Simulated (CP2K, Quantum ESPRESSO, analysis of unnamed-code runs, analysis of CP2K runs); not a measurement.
# Levels of H_i (4-fold void) in SnO2 (P4_2/mnm), rung by rung (CP2K), part 2 of 3

We place the charge-transition levels of H_i (4-fold void) in SnO2 (P4_2/mnm) with atom-centred orbitals, then repeat the energies at other levels of method to see what holds. Model: a cell of 72 host atoms with 1 H put in.

CP2K 2026.2; CP2K Gaussian and plane waves DFT, PBEsol, SR-DZVP basis, GTH potentials; charged supercells in a uniform background, point-charge correction with alignment at far sites; the defect is named by its starting site, which the atom put in leaves on relaxing, at some charges or all; energies and band edges count from a defect-free reference that was run again at each level.

So far. Step 2 (Band edges): The gap at this level is 0.78 eV. The plane-wave run of the sampling test gives 0.91 eV with the same functional, on its own k-points and positions; whether basis, potentials, k-points or positions make the difference was not traced.

### 3. Relaxing each charge state (continued)

Level of this step: CP2K Gaussian and plane waves DFT, PBEsol, SR-DZVP basis, GTH potentials; relaxation of all atoms of a defect supercell (CP2K).

Spin density in the ac plane at fractional y = 0.252, through the centre, with atoms of Sn and H within 0.45 Å of it.

Ten even steps from '0' (-0.26 × 1e-3 e/Å³) to '9' (4.50 × 1e-3 e/Å³), each cell a mean:
```
100000110000010000011000001
110013543110111112355421011
211368645532111135755774212
322498203753111247511597323
322498313753111247611596323
211257655531111125655763211
110013442100111111345310011
100000110000010000011000001
100000110000010000012100001
111124553210011112356521001
111367556631111125754674211
112585115852111137720386311
112585115842111137721386311
111357556521111124665663111
110113442100011001244310001
100000110000010000011000000
100001210000011000012100000
111124554210111112355421001
112377446631111125754674211
112595115852111147710386311
112585116842111137731486311
111357666521111124776763111
110013442100011001245310001
100000110000010000011000001
```
Columns run along a (9.5 Å), rows up along c (9.6 Å). Atoms in or near the plane, at fractional coordinates: Sn at (0.25, 0.16), Sn at (0.25, 0.50), Sn at (0.26, 0.83), Sn at (0.75, 0.17), Sn at (0.75, 0.50), Sn at (0.74, 0.83), H at (0.01, 0.83).

Valence density in the ac plane at fractional y = 0.252, through the centre, with atoms of Sn and H within 0.45 Å of it. It is the smooth field of the valence electrons, not physical close to the nuclei.

Ten even steps from '_' (0.01 e/Å³) to '@' (0.44 e/Å³), each cell a mean:
```
__..--**##**==++##%%**::..____::==****====**@@%%++::__
....::==++++++++****==::______..--==++++++****++--....
--------====--::--==--..______..::====::::==++--::::::
%%##++====--____..----::..__....--==::____..==--::--++
%%##++====--____..----::..__....--==::____..==--::--++
----::--====----==++--..______..::====----==++==::::::
....::==++++++++####++::..____..--++++++++**##**--....
__..--++****==++%%@@##--..____::==****====##@@%%++::__
__..::++****==++##%%**--..____::==****====**@@%%==..__
__..::--++++++++****==::______..::==++++==****++::..__
__....--==--::::====::..______..::--==::::--==--::..__
__..::----..____..----..____....::--::______----::..__
__....--==::____::--::..______..::==--____..----::..__
__....--====----==++--..______..::====----==++==::..__
__..::==****++++####++::..____..--++**++++**##**--..__
__..--**##**==++%%@@%%==..__..::++####++==##@@@@++::__
__..--**##**==++%%@@##--..__..::==####++==**@@%%==::__
__..::==++++++++****==::..____..--++++++==****++--..__
__....--==--::::====--..______..::====::..--==--::..__
__..::----..____..----..____....::==::______----::..__
__....--==::____::--::..______..::----____..----::..__
____..--====----====::..______..::====----==++--::..__
__..::==****++++****==::______..--++++++++**##**--..__
__..--**##**==++##%%**--..____::==****====##@@@@++::__
```
Columns run along a (9.5 Å), rows up along c (9.6 Å). Atoms in or near the plane, at fractional coordinates: Sn at (0.25, 0.16), Sn at (0.25, 0.50), Sn at (0.26, 0.83), Sn at (0.75, 0.17), Sn at (0.75, 0.50), Sn at (0.74, 0.83), H at (0.01, 0.83).

The states that were run, at the zone centre alone, on 1 thread of Arm Neoverse V2, shared host:

| charge | moment (μB) | outcome | structures computed | largest displacement of a host atom from its site (Å) | lowest empty less highest filled level (eV) |
| --- | --- | --- | --- | --- | --- |
| −1 | 0 | converged | 25 | 0.32 | 3.17 |
| +1 | 0 | converged | 26 | 0.31 | 0.80 |
| 0 | 1 | converged | 19 | 0.31 | 0.05 |

Against the host's sites the lattice moves most at charge −1 (0.32 Å); the smallest move among the states is 0.31 Å.

At charge −1, 0 and +1 the atom put in ends up to 0.76 Å from where it was put, so the defect's name tells the start alone.

### 4. Corrections and levels

A charged cell interacts with its images and the background. The point-charge term, screened by the static dielectric constant, takes that out, and the potential far from the defect is aligned with the host's. Chemical potentials: H (H2 molecule), O (O2 molecule) and Sn (alpha-Sn (diamond)), run alike.

By state, in eV; the first energy still holds the atoms taken out or put in:

| charge | moment (μB) | energy over the host, electrons at the valence top | point-charge term | potential shift at far sites | its spread | correction |
| --- | --- | --- | --- | --- | --- | --- |
| −1 | 0 | -15.818 | 0.169 | 0.153 | 0.088 | 0.016 |
| 0 | 1 | -16.611 | 0.000 | - | - | 0.000 |
| +1 | 0 | -17.400 | 0.169 | 0.008 | 0.072 | 0.177 |

Potentials at atomic sites for charge −1, some of the atoms; distances and the model charge refer to the site on which the defect was built:

| atom | distance from that site (Å) | potential less the host's (eV) | point-charge model (eV) |
| --- | --- | --- | --- |
| O15 | 1.551 | -0.898 | 0.420 |
| Sn13 | 2.656 | -0.145 | 0.132 |
| Sn43 | 3.437 | 0.175 | 0.013 |
| O41 | 4.130 | 0.002 | -0.019 |
| O16 | 4.275 | -0.439 | 0.001 |
| O60 | 4.684 | 0.059 | -0.037 |
| O34 | 5.180 | 0.069 | -0.037 |
| Sn31 | 5.368 | 0.112 | -0.027 |
| O63 | 5.672 | -0.088 | -0.067 |
| Sn61 | 5.870 | 0.141 | -0.060 |
| Sn62 | 6.692 | 0.198 | -0.086 |

Over the charge states the far sites scatter by a standard deviation of up to 0.09 eV about the model once its mean shift is taken off, which is the uncertainty of the alignment.

Limit set by the element alone; other compounds of these elements are not counted. Chemical potentials from the elements' reference states: O 0.00 eV, Sn -4.47 eV, H 0.00 eV. Formation energy by charge state (O-rich; gap 0.78 eV):

| charge | at valence top (eV) | at conduction bottom (eV) | correction included (eV) |
| --- | --- | --- | --- |
| +1 | -1.70 | -0.92 | 0.18 |
| 0 | -1.08 | -1.08 | 0.00 |
| −1 | -0.28 | -1.05 | 0.02 |

| Fermi level (eV) | lowest formation energy (eV) |
| --- | --- |
| 0.00 | -1.70 |
| 0.07 | -1.63 |
| 0.14 | -1.56 |
| 0.21 | -1.49 |
| 0.28 | -1.42 |
| 0.35 | -1.34 |
| 0.42 | -1.27 |
| 0.49 | -1.20 |
| 0.56 | -1.13 |
| 0.63 | -1.08 |
| 0.71 | -1.08 |
| 0.78 | -1.08 |

Limit set by the element alone; other compounds of these elements are not counted. Chemical potentials from the elements' reference states: Sn 0.00 eV, O -2.23 eV, H 0.00 eV. Formation energy by charge state (Sn-rich; gap 0.78 eV):

| charge | at valence top (eV) | at conduction bottom (eV) | correction included (eV) |
| --- | --- | --- | --- |
| +1 | -1.70 | -0.92 | 0.18 |
| 0 | -1.08 | -1.08 | 0.00 |
| −1 | -0.28 | -1.05 | 0.02 |

```json
{"Fermi level (eV)": "0.00", "lowest formation energy (eV)": "-1.70"}
{"Fermi level (eV)": "0.07", "lowest formation energy (eV)": "-1.63"}
{"Fermi level (eV)": "0.14", "lowest formation energy (eV)": "-1.56"}
{"Fermi level (eV)": "0.21", "lowest formation energy (eV)": "-1.49"}
{"Fermi level (eV)": "0.28", "lowest formation energy (eV)": "-1.42"}
{"Fermi level (eV)": "0.35", "lowest formation energy (eV)": "-1.34"}
{"Fermi level (eV)": "0.42", "lowest formation energy (eV)": "-1.27"}
{"Fermi level (eV)": "0.49", "lowest formation energy (eV)": "-1.20"}
{"Fermi level (eV)": "0.56", "lowest formation energy (eV)": "-1.13"}
{"Fermi level (eV)": "0.63", "lowest formation energy (eV)": "-1.08"}
{"Fermi level (eV)": "0.71", "lowest formation energy (eV)": "-1.08"}
{"Fermi level (eV)": "0.78", "lowest formation energy (eV)": "-1.08"}
```

So at this level: (+1/0) at 0.61 eV (0.79 without the correction) and (0/−1) at 0.81 eV (0.79 without the correction), in a gap of 0.78 eV. (0/−1) lies outside the gap, so the charge beyond is not the lowest at any Fermi level in the gap, within the error of the correction. Before or after the correction (+1/0) lies near a band edge or past it: the carrier may then sit in a band, where the correction doesn't apply, so this need not be the level of a bound state. At charge 0, 35 % of the majority spin lies within 4 Å of the centre, against 33 % for an even spread, which points to a carrier spread as in a band; the levels next to it are then no levels of a bound state. At the zone centre alone a defect band is sampled at one point, which in cells of this size can move these levels by tenths of an eV or more.

(Part 2 of 3 ends here.)

[Logs are printed without paths, hosts, clocks, repeated set-up lines and the standing remarks that a program may print on its own settings, such as how far it seeks lower states.]

[Hosts, paths, dates, database ids (printed as entryN), source tags and the programs' standing remarks are cut or masked in the printed files.]

[For some hosts the program warned that the k-mesh of the response run may be too coarse for force constants and the static dielectric constant; such warnings are not shown here.]

[Charge tables in the logs are Mulliken or Hirshfeld populations, whose sizes and signs can differ; where basis functions stand at a vacancy, SIESTA counts their charge against the missing atom's valence.]

[In relaxation paths of CP2K, step 0 can be the structure after the first move, since the trajectory file begins there, and the last row can be the final structure solved once more.]

[This study's Quantum ESPRESSO runs used version 7.5.]
